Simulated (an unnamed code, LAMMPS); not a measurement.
# Static equation of state of amorphous ZrO2 at 5.04 g/cm^3 (84 atoms)

Density of this cell: 5.31 g/cm³. The cell holds 84 atoms: 28 Zr and 56 O. Its edges and angles: a = 10.167 Å, b = 10.485 Å, c = 10.135 Å, α = 88.8°, β = 87.2°, γ = 88.6°. The starting structure: 84 atoms (28 Zr, 56 O) placed at random at 5.04 g/cm³, melted at 5000 K for 10 ps at fixed volume with the Morse and Coulomb pair potential with partial charges (Pedone, Malavasi, Menziani, Cormack and Segre, J. Phys. Chem. B 110, 11780 (2006)). Quenched from 5000 K to 300 K at 50 K/ps and fixed volume, held 5 ps, then minimised at fixed cell.

Calculated with the unnamed code: Kohn-Sham DFT, PBE, PAW (set soft_2), plane waves; cutoff 420 eV, Γ point, fixed occupations. Cell and atoms were relaxed first, to V0 = 12.840 Å³ an atom at a residual P0 = -0.009 GPa. The cell was then scaled evenly, and the atoms were relaxed at each volume.

| volume (Å³/atom) | pressure (GPa) |
| --- | --- |
| 11.556 | ? |
| 12.070 | 6.874 |
| 12.455 | 3.416 |
| 13.225 | -3.213 |
| 13.610 | -4.210 |

**Question.** Fit the third-order Birch–Murnaghan equation to the rows given and extrapolate to the withheld row.

Worked fit:

Take the Eulerian strain f = ½[(V0/V)^(2/3) − 1] and the normalised pressure F = (P − P0) / [3f(1 + 2f)^(5/2)]. The third-order Birch–Murnaghan equation is then the line F = B0 + (3/2)B0(B′ − 4) f, so u = f and v = F.

| u = f | v = F (GPa) |
| --- | --- |
| 0.0210563 | 98.2912 |
| 0.0102571 | 105.801 |
| -0.00975633 | 115.003 |
| -0.0190506 | 81.0062 |

With n = 4: mean u = 6.2662e-4, mean v = 100.025, Σ(u − ū)² = 0.0010051, Σ(u − ū)(v − v̄) = 0.23892. Slope b = 0.23892 / 0.0010051 = 237.71; intercept a = v̄ − b ū = 99.876.

So B0 = a = 99.9 GPa and B′ = 4 + 2b/(3a) = 5.59. At the withheld volume f = 0.03638, F = a + b f = 108.5 GPa, and P = P0 + 3f(1 + 2f)^(5/2) F.

Prediction at 11.556: 14.11 GPa. The run gave 12.67 GPa, so the fit is high by 1.4 GPa (11 % of the value).

The series isn't one smooth equation of state: even a line fitted to all rows, the withheld one included, misses F by up to 20.1 %, the count of bonds changes along the series and an atom moves over 0.5 Å in some relaxation. B0 and B′ are then only the numbers of this fit, not moduli of the material. Among the rows given, the largest miss of the fit is at 13.610, by 0.74 GPa (4.4 % of the range of the table).

Limits: Static cells at zero temperature; the cell shape is held. The program notes that the SCF threshold of these relaxations is loose for the stress. The quench rate of 50 K/ps is many orders above laboratory rates, so the cell is likely richer in defects and strain than a real sample. The network of bonds at the start is that of the classical potential that made the cell, and needn't be the one that DFT or experiment would give. Only the Γ point is sampled, in a cell whose shortest periodic width is 10 Å.

Measured cost of this study's runs, whether or not they are used above (unnamed code, PBE, ZrO2, 84 atoms, k-mesh 1×1×1, cutoff 420 eV), all on 4 threads of Arm Neoverse V1, shared host:

| run | runs | wall time |
| --- | --- | --- |
| SCF and DOS | 1 | 26 s |
| relaxation of atoms | 5 | 1.7 to 4.8 min each |

[Hosts, paths, dates, database ids (printed as entryN), source tags and the programs' standing remarks are cut or masked in the printed files.]
